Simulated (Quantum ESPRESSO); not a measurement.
**Magnetic state of Sr2Fe2S2OF2 from several starts**

A self-consistent run ends on one state, which hangs on the start. Several orders of Sr2Fe2S2OF2 are started in Quantum ESPRESSO and their energies compared.

Calculated with Quantum ESPRESSO 7.5; PBE with U = 4.5 eV on Fe d (ortho-atomic projectors); plane waves with GBRV 1.5 PBE potentials, no spin-orbit coupling.

### 1. The starting structure

It takes space group I4/mmm (No. 139, tetragonal). Conventional cell: a = 4.040 Å, b = 4.040 Å, c = 17.998 Å, α = 90.00°, β = 90.00°, γ = 90.00°. Nearest to Sr lie 4 F at 2.47 Å and 1 O at 3.08 Å and 4 S at 3.18 Å. Fe has 2 O at 2.02 Å and 4 S at 2.63 Å nearest. Nearest to S lie 4 Fe at 2.63 Å and 4 Sr at 3.18 Å. Nearest to O lie 4 Fe at 2.02 Å and 2 Sr at 3.08 Å. Nearest to F lie 4 Sr at 2.47 Å. Farther neighbours and most contacts between anions are not listed.

The cell comes from the Crystallography Open Database.

### 2. Start 1: ferro ++

The signs are those of the starting moments on the seeded atoms, the atoms that are given a moment.

Input file pw.in:

```
&CONTROL
  calculation = 'scf'
  prefix = 'pwscf'
  outdir = './tmp'
  pseudo_dir = './pseudo'
  disk_io = 'nowf'
/
&SYSTEM
  ibrav = 0
  celldm(1) = 8
  nat = 9
  ntyp = 5
  ecutwfc = 40
  ecutrho = 280
  nbnd = 59
  occupations = 'smearing'
  smearing = 'fd'
  degauss = 0.00367493
  nspin = 2
  starting_magnetization(1) = 0
  starting_magnetization(2) = 0.25
  starting_magnetization(3) = 0
  starting_magnetization(4) = 0
  starting_magnetization(5) = 0
/
&ELECTRONS
  conv_thr = 1.8d-08
  electron_maxstep = 150
  mixing_beta = 0.3
/
ATOMIC_SPECIES
Sr     87.6200 sr_pbe_v1.uspp.F.UPF
Fe     55.8450 fe_pbe_v1.5.uspp.F.UPF
S      32.0600 s_pbe_v1.4.uspp.F.UPF
O      15.9990 o_pbe_v1.2.uspp.F.UPF
F      18.9984 f_pbe_v1.4.uspp.F.UPF
CELL_PARAMETERS alat
  -0.4771558464680    0.4771558464680    2.1257056744384
   0.4771558464680   -0.4771558464680    2.1257056744384
   0.4771558464680    0.4771558464680   -2.1257056744384
ATOMIC_POSITIONS crystal
Sr      0.6710000000    0.6710000000    0.0000000000
Sr      0.3290000000    0.3290000000    0.0000000000
Fe      0.0000000000    0.5000000000    0.5000000000
Fe      0.5000000000    0.0000000000    0.5000000000
S       0.0938100000    0.0938100000    0.0000000000
S       0.9061900000    0.9061900000    0.0000000000
O       0.5000000000    0.5000000000    0.0000000000
F       0.2500000000    0.7500000000    0.5000000000
F       0.7500000000    0.2500000000    0.5000000000
K_POINTS automatic
8 8 8 0 0 0
HUBBARD {ortho-atomic}
U Fe-3d 4.5000
```

Command:

```bash
$ OMP_NUM_THREADS=1 mpirun -n 4 pw.x -nk 4 -in pw.in > pw.out
```

What it wrote:

```text
Program PWSCF v.7.5 starts

     Message from routine setup:
     using ibrav=0 with symmetry is DISCOURAGED, use correct ibrav instead

     K-points division:     npool     =       4
     Subspace diagonalization in iterative solution of the eigenvalue problem:

     G-vector sticks info
     --------------------
     sticks:   dense  smooth     PW     G-vecs:    dense   smooth      PW
     Sum        4087    2333    813                78531    33817    7001

     Using Slab Decomposition

     bravais-lattice index     =            0
     lattice parameter (alat)  =       8.0000  a.u.
     unit-cell volume          =     991.1824 (a.u.)^3
     number of atoms/cell      =            9
     number of atomic types    =            5
     number of electrons       =        84.00
     number of Kohn-Sham states=           59
     kinetic-energy cutoff     =      40.0000  Ry
     charge density cutoff     =     280.0000  Ry
     scf convergence threshold =      1.8E-08
     mixing beta               =       0.3000
     number of iterations used =            8  plain     mixing
     Exchange-correlation=  SLA  PW   PBX  PBC
                           (   1   4   3   4   0   0   0)
     Hubbard projectors: ortho-atomic
     Hubbard parameters of DFT+U (Dudarev formulation) in eV:
     U(Fe-3d) =  4.5000

     Internal variables: lda_plus_u =T, lda_plus_u_kind = 0

     Internal variables: orbital_resolved =F, hub_pot_fix =F, apply_U = F

     celldm(1)=   8.000000  celldm(2)=   0.000000  celldm(3)=   0.000000
     celldm(4)=   0.000000  celldm(5)=   0.000000  celldm(6)=   0.000000

     crystal axes: (cart. coord. in units of alat)
               a(1) = (  -0.477156   0.477156   2.125706 )
               a(2) = (   0.477156  -0.477156   2.125706 )
               a(3) = (   0.477156   0.477156  -2.125706 )

     reciprocal axes: (cart. coord. in units 2 pi/alat)
               b(1) = ( -0.000000  1.047876  0.235216 )
               b(2) = (  1.047876 -0.000000  0.235216 )
               b(3) = (  1.047876  1.047876  0.000000 )

     PseudoPot. # 1 for Sr read from file:
     sr_pbe_v1.uspp.F.UPF
     Pseudo is Ultrasoft + core correction, Zval = 10.0
     Generated by new atomic code, or converted to UPF format
     Using radial grid of  883 points,  6 beta functions with:
                l(1) =   0
                l(2) =   0
                l(3) =   1
                l(4) =   1
                l(5) =   2
                l(6) =   2
     Q(r) pseudized with  6 coefficients,  rinner =    1.400   1.400   1.400
                                                       1.400   1.400

     PseudoPot. # 2 for Fe read from file:
     fe_pbe_v1.5.uspp.F.UPF
     Pseudo is Ultrasoft + core correction, Zval = 16.0
     Generated by new atomic code, or converted to UPF format
     Using radial grid of  861 points,  6 beta functions with:
                l(1) =   0
                l(2) =   0
                l(3) =   1
                l(4) =   1
                l(5) =   2
                l(6) =   2
     Q(r) pseudized with  8 coefficients,  rinner =    1.000   1.000   1.000
                                                       1.000   1.000

     PseudoPot. # 3 for S  read from file:
     s_pbe_v1.4.uspp.F.UPF
     Pseudo is Ultrasoft + core correction, Zval =  6.0
     Generated by new atomic code, or converted to UPF format
     Using radial grid of  907 points,  6 beta functions with:
                l(1) =   0
                l(2) =   0
                l(3) =   1
                l(4) =   1
                l(5) =   2
                l(6) =   2
     Q(r) pseudized with  8 coefficients,  rinner =    1.300   1.300   1.300
                                                       1.300   1.300

     PseudoPot. # 4 for O  read from file:
     o_pbe_v1.2.uspp.F.UPF
     Pseudo is Ultrasoft + core correction, Zval =  6.0
     Generated by new atomic code, or converted to UPF format
     Using radial grid of  737 points,  5 beta functions with:
                l(1) =   0
                l(2) =   0
                l(3) =   1
                l(4) =   1
                l(5) =   2
     Q(r) pseudized with  8 coefficients,  rinner =    0.900   0.900   0.900
                                                       0.900   0.900

     PseudoPot. # 5 for F  read from file:
     f_pbe_v1.4.uspp.F.UPF
     Pseudo is Ultrasoft, Zval =  7.0
     Generated by new atomic code, or converted to UPF format
     Using radial grid of  799 points,  4 beta functions with:
                l(1) =   0
                l(2) =   0
                l(3) =   1
                l(4) =   1
     Q(r) pseudized with  8 coefficients,  rinner =    0.950   0.950   0.950

     atomic species   valence    mass     pseudopotential
     Sr               10.00    87.62000     Sr( 1.00)
     Fe               16.00    55.84500     Fe( 1.00)
     S                 6.00    32.06000     S ( 1.00)
     O                 6.00    15.99900     O ( 1.00)
     F                 7.00    18.99840     F ( 1.00)

     Starting magnetic structure
     atomic species   magnetization
     Sr              0.000
     Fe              0.250
     S               0.000
     O               0.000
     F               0.000

     16 Sym. Ops., with inversion, found

   Cartesian axes

     site n.     atom                  positions (alat units)
         1        Sr     tau(   1) = (  -0.0000000   0.0000000   2.8526970  )
         2        Sr     tau(   2) = (  -0.0000000   0.0000000   1.3987143  )
         3        Fe     tau(   3) = (   0.4771558   0.0000000   0.0000000  )
         4        Fe     tau(   4) = (   0.0000000   0.4771558   0.0000000  )
         5        S      tau(   5) = (   0.0000000  -0.0000000   0.3988249  )
         6        S      tau(   6) = (  -0.0000000   0.0000000   3.8525865  )
         7        O      tau(   7) = (   0.0000000   0.0000000   2.1257057  )
         8        F      tau(   8) = (   0.4771558  -0.0000000   1.0628528  )
         9        F      tau(   9) = (   0.0000000   0.4771558   1.0628528  )

     number of k points=    59  Fermi-Dirac smearing, width (Ry)=  0.0037
                       cart. coord. in units 2pi/alat
        k(    1) = (   0.0000000   0.0000000   0.0000000), wk =   0.0019531
        k(    2) = (   0.1309845   0.1309845   0.0000000), wk =   0.0078125
        k(    3) = (   0.2619689   0.2619689   0.0000000), wk =   0.0078125
        k(    4) = (   0.3929534   0.3929534   0.0000000), wk =   0.0078125
        k(    5) = (  -0.5239378  -0.5239378   0.0000000), wk =   0.0039062
        [... 54 further k-points ...]

     Dense  grid:    78531 G-vectors     FFT dimensions: (  96,  96,  96)

     Smooth grid:    33817 G-vectors     FFT dimensions: (  72,  72,  72)

     Check: negative core charge=   -0.000017
     Generating pointlists ...
     new r_m :   0.2407 (alat units)  1.9256 (a.u.) for type    1
     new r_m :   0.1968 (alat units)  1.5746 (a.u.) for type    2
     new r_m :   0.2565 (alat units)  2.0522 (a.u.) for type    3
     new r_m :   0.1968 (alat units)  1.5746 (a.u.) for type    4
     new r_m :   0.2407 (alat units)  1.9256 (a.u.) for type    5

     Initial potential from superposition of free atoms

     starting charge      81.9326, renormalised to      84.0000

     negative rho (up, down):  6.540E-02 6.540E-02

     STARTING HUBBARD OCCUPATIONS:

     =================== HUBBARD OCCUPATIONS ===================
     ------------------------ ATOM    3 ------------------------
     Tr[ns(  3)] (up, down, total) =   5.00000  0.00000  5.00000
     Atomic magnetic moment for atom   3 =   5.00000
     [... lines left out ...]
     ------------------------ ATOM    4 ------------------------
     Tr[ns(  4)] (up, down, total) =   5.00000  0.00000  5.00000
     Atomic magnetic moment for atom   4 =   5.00000
     [... lines left out ...]
     Number of occupied Hubbard levels =   10.0000

     Atomic wfc used for Hubbard projectors are orthogonalized

     Starting wfcs are   72 randomized atomic wfcs

     Self-consistent Calculation

     iteration #  1     ecut=    40.00 Ry     beta= 0.30
     Davidson diagonalization with overlap
     ethr =  1.00E-02,  avg # of iterations =  5.5

     =================== HUBBARD OCCUPATIONS ===================
     ------------------------ ATOM    3 ------------------------
     Tr[ns(  3)] (up, down, total) =   4.95790  4.42643  9.38433
     Atomic magnetic moment for atom   3 =   0.53147
     [... lines left out ...]
     ------------------------ ATOM    4 ------------------------
     Tr[ns(  4)] (up, down, total) =   4.95790  4.42643  9.38433
     Atomic magnetic moment for atom   4 =   0.53147
     [... lines left out ...]
     Number of occupied Hubbard levels =   18.7687

     negative rho (up, down):  6.442E-02 6.443E-02

     total energy              =    -790.42962636 Ry
     estimated scf accuracy    <      64.71144991 Ry

     total magnetization       =     1.27 Bohr mag/cell
     absolute magnetization    =     1.93 Bohr mag/cell

     iteration #  2     ecut=    40.00 Ry     beta= 0.30
     Davidson diagonalization with overlap
     ethr =  1.00E-02,  avg # of iterations =  7.1

     negative rho (up, down):  6.364E-02 6.364E-02

     total energy              =    -795.37188622 Ry
     estimated scf accuracy    <     442.65454937 Ry

     total magnetization       =     0.01 Bohr mag/cell
     absolute magnetization    =     0.18 Bohr mag/cell

     iteration #  3     ecut=    40.00 Ry     beta= 0.30
     Davidson diagonalization with overlap
     ethr =  1.00E-02,  avg # of iterations =  7.4

     negative rho (up, down):  6.350E-02 6.350E-02

     total energy              =    -819.36484937 Ry
     estimated scf accuracy    <       6.39678447 Ry

     total magnetization       =     6.28 Bohr mag/cell
     absolute magnetization    =     6.30 Bohr mag/cell

     [... further iterations left out ...]

     iteration # 16     ecut=    40.00 Ry     beta= 0.30
     Davidson diagonalization with overlap
     ethr =  2.32E-09,  avg # of iterations =  2.1

     negative rho (up, down):  6.654E-02 6.650E-02

     total energy              =    -819.40274884 Ry
     estimated scf accuracy    <       0.00000121 Ry

     total magnetization       =     8.00 Bohr mag/cell
     absolute magnetization    =     8.04 Bohr mag/cell

     iteration # 17     ecut=    40.00 Ry     beta= 0.30
     Davidson diagonalization with overlap
     ethr =  1.44E-09,  avg # of iterations =  2.3

     negative rho (up, down):  6.655E-02 6.651E-02

     total energy              =    -819.40275126 Ry
     estimated scf accuracy    <       0.00000030 Ry

     total magnetization       =     8.00 Bohr mag/cell
     absolute magnetization    =     8.04 Bohr mag/cell

     iteration # 18     ecut=    40.00 Ry     beta= 0.30
     Davidson diagonalization with overlap
     ethr =  3.58E-10,  avg # of iterations =  2.5

     negative rho (up, down):  6.655E-02 6.651E-02

     total energy              =    -819.40275199 Ry
     estimated scf accuracy    <       0.00000005 Ry

     total magnetization       =     8.00 Bohr mag/cell
     absolute magnetization    =     8.04 Bohr mag/cell

     iteration # 19     ecut=    40.00 Ry     beta= 0.30
     Davidson diagonalization with overlap
     ethr =  6.27E-11,  avg # of iterations =  2.6

     negative rho (up, down):  6.655E-02 6.651E-02

     Magnetic moment per site  (integrated on atomic sphere of radius R)
     atom   1 (R=0.241)  charge=  7.0521  magn=  0.0059
     atom   2 (R=0.241)  charge=  7.0521  magn=  0.0059
     atom   3 (R=0.197)  charge= 13.2409  magn=  3.3511
     atom   4 (R=0.197)  charge= 13.2409  magn=  3.3511
     atom   5 (R=0.257)  charge=  4.7460  magn=  0.1202
     atom   6 (R=0.257)  charge=  4.7460  magn=  0.1202
     atom   7 (R=0.197)  charge=  5.5937  magn=  0.1935
     atom   8 (R=0.241)  charge=  7.2219  magn=  0.0030
     atom   9 (R=0.241)  charge=  7.2219  magn=  0.0030

     End of self-consistent calculation

     =================== HUBBARD OCCUPATIONS ===================
     ------------------------ ATOM    3 ------------------------
     Tr[ns(  3)] (up, down, total) =   4.92172  1.23106  6.15278
     Atomic magnetic moment for atom   3 =   3.69066
     [... lines left out ...]
     ------------------------ ATOM    4 ------------------------
     Tr[ns(  4)] (up, down, total) =   4.92172  1.23106  6.15278
     Atomic magnetic moment for atom   4 =   3.69066
     [... lines left out ...]
     Number of occupied Hubbard levels =   12.3056

     Number of k-points >= 100: set verbosity='high' to print the bands.

     the Fermi energy is     9.6671 ev

!    total energy              =    -819.40275214 Ry
     estimated scf accuracy    <       0.00000001 Ry
     smearing contrib. (-TS)   =      -0.00000000 Ry
     internal energy E=F+TS    =    -819.40275214 Ry

     The total energy is F=E-TS. E is the sum of the following terms:
     one-electron contribution =    -553.18580537 Ry
     hartree contribution      =     315.55237512 Ry
     xc contribution           =    -138.65587060 Ry
     ewald contribution        =    -443.24765987 Ry
     Hubbard energy            =       0.13420859 Ry

     total magnetization       =     8.00 Bohr mag/cell
     absolute magnetization    =     8.04 Bohr mag/cell

     convergence has been achieved in  19 iterations

=------------------------------------------------------------------------------=
   JOB DONE.
=------------------------------------------------------------------------------=
```

It took 16 min on 4 MPI ranks of Arm Neoverse V1, shared host; peak memory 1.9 GiB; 65 min of CPU time.

Spin moment in the atom's sphere by atom:

```
atom  spin moment in the atom's sphere (μB)
 Sr1                                   0.01
 Sr2                                   0.01
 Fe3                                   3.35
 Fe4                                   3.35
  S5                                   0.12
  S6                                   0.12
  O7                                   0.19
  F8                                   0.00
  F9                                   0.00
```

Numbers from this step:

```
smearing term TS       : 3.28e-8 eV
magnetization          : 8 μB
absolute magnetization : 8.041 μB
final state            : ferromagnetic
```

Spin density in the ac plane of the conventional cell at fractional y = 0.000, with atoms of Sr and Fe and S and O and F within 0.2 Å of it.

Ten even steps from '_' (0.0 e/Å³) to '@' (3.9 e/Å³), each cell a mean:
```
__________..++++--__________
____________________________
____________________________
____________________________
____________________________
____________________________
____________________________
____________________________
____________________________
____________________________
____________________________
__________--@@@@##..________
__________::++++==..________
____________________________
____________________________
____________________________
____________________________
____________________________
____________________________
____________________________
____________________________
____________________________
____________________________
__________::##@@==..________
```
Columns run along a (4.0 Å), rows up along c (18.0 Å), edges of the conventional cell, whose origin can differ from the input's. Atoms in or near the plane, at fractional coordinates: Sr at (0.00, 0.67), Sr at (0.00, 0.33), Fe at (0.50, 0.00), Fe at (0.50, 0.50), S at (0.00, 0.09), S at (0.00, 0.91), O at (0.00, 0.50), F at (0.50, 0.25), F at (0.50, 0.75).

Valence density in the ac plane of the conventional cell at fractional y = 0.000, with atoms of Sr and Fe and S and O and F within 0.2 Å of it. It is the smooth field of the valence electrons, not physical close to the nuclei.

Ten steps, logarithmic in the rise over the least value, from '0' (0 e/Å³) to '9' (16 e/Å³), each cell a mean:
```
22123689852122
44332112112344
44431100012343
32210000001123
00000122110000
00013588742000
43212577642223
15531111112454
55421000001355
11000000000011
22111133211112
76423799952357
65423689842346
11000112110011
32100000000122
45531000001455
45531122112455
22113588742112
00002577641000
00000011100000
33211000001233
43432100012343
33322233222333
11123799952111
```
Columns run along a (4.0 Å), rows up along c (18.0 Å), edges of the conventional cell, whose origin can differ from the input's. Atoms in or near the plane, at fractional coordinates: Sr at (0.00, 0.67), Sr at (0.00, 0.33), Fe at (0.50, 0.00), Fe at (0.50, 0.50), S at (0.00, 0.09), S at (0.00, 0.91), O at (0.00, 0.50), F at (0.50, 0.25), F at (0.50, 0.75).

(Continued in part 2 of 2.)

[Logs and program files are shortened in this print: banners, set-up blocks, solver, clock and traceback lines can be left out without a mark of their own.]

[Logs are printed without paths, hosts, clocks, repeated set-up lines and the standing remarks that a program may print on its own settings, such as how far it seeks lower states.]

[Hosts, paths, dates, database ids (printed as entryN), source tags and the programs' standing remarks are cut or masked in the printed files.]

[Where a cell is said to come from a database of computed structures, the database is the Materials Project.]
